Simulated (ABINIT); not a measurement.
Li2HN (R3m), treated twice.

It takes space group R3m (No. 160, trigonal). The conventional cell has a = 3.603 Å, b = 3.603 Å, c = 9.097 Å, α = 90.00°, β = 90.00°, γ = 120.00°. Li has 1 H at 1.76 Å and 3 N at 2.09 Å nearest. Nearest to Li lie 4 N at 2.07 to 2.29 Å and 3 H at 2.08 Å. H has 1 N at 1.03 Å and 4 Li at 1.76 to 2.08 Å nearest. Nearest to N lie 1 H at 1.03 Å and 7 Li at 2.07 to 2.29 Å. Farther neighbours and most contacts between anions are not listed.

```xyz
4
Lattice="1.8016 1.0401 3.0323 -1.8016 1.0401 3.0323 0.0000 -2.0803 3.0323" Properties=species:S:1:pos:R:3 pbc="T T T"
Li    0.0000    0.0000    2.5673
Li    0.0000    0.0000    6.7977
H     0.0000    0.0000    0.8052
N     0.0000    0.0000    8.8698
```

The cell and positions are those that the Materials Project relaxed with its own functionals (PBE, PBE+U or r2SCAN), kept fixed.

The first (ABINIT, G0W0 on PBEsol, norm-conserving files, 4×4×4 mesh, 37 bands, screening to 106.1 eV, Godby-Needs plasmon pole) moved the gap on the mesh from 2.41 eV to 3.91 eV.

Q: What gap does the second give (ABINIT, evGW0 on PBEsol, norm-conserving files, 4×4×4 mesh, 37 bands, screening to 106.1 eV, Godby-Needs plasmon pole, carried to self-consistency)?

4.20 eV, that is +0.29 eV from the first. Updating the levels in G widens the gap a little.

The 4×4×4 mesh is coarse for this cell, which bears on the long-range parts of exchange and screening.

Wall times in the study that this comes from, which may hold more runs than are used here (ABINIT, PBEsol, Li2HN, 4 atoms, cutoff 36 Ha), all on 4 MPI ranks of Arm Neoverse V2, shared host:

| run | k-mesh | bands | screening cutoff | frequencies | runs | wall time |
| --- | --- | --- | --- | --- | --- | --- |
| SCF | 8×8×8 | – | – | – | 1 | 16 s |
| states at fixed density | 4×4×4 | 41 | – | – | 1 | 7.3 s |
| screening | 4×4×4 | 37 | 3.9 Ha | plasmon pole | 1 | 5.1 s |
| G0W0 self-energy | 4×4×4 | 37 | 3.9 Ha | plasmon pole | 1 | 2 s |
| evGW0 self-energy, one cycle | 4×4×4 | 37 | 3.9 Ha | plasmon pole | 3 | 18 s each |

Each time is that of one step. Some steps read the files of earlier runs, which need not all be listed here.

[Paths, hosts, dates, memory and timing lines, banners, echoed tables and standing remarks are left out of the program output.]

[Logs are printed without paths, hosts, clocks, repeated set-up lines and the standing remarks that a program may print on its own settings, such as how far it seeks lower states.]

[Runs of the session that timed out or met a known fault of the program may be left out.]

[Hosts, paths, dates, database ids (printed as entryN), source tags and the programs' standing remarks are cut or masked in the printed files.]

[G0W0 gaps are taken among the corrected bands and points alone; a level outside them can change the order at an edge.]

[Where the unnamed code stands beside ABINIT at settings called matched, ABINIT's density can come from a denser mesh and the files from another edition; pairs whose starting gaps differed by over 0.03 eV were left out, so agreement reads better than it is.]
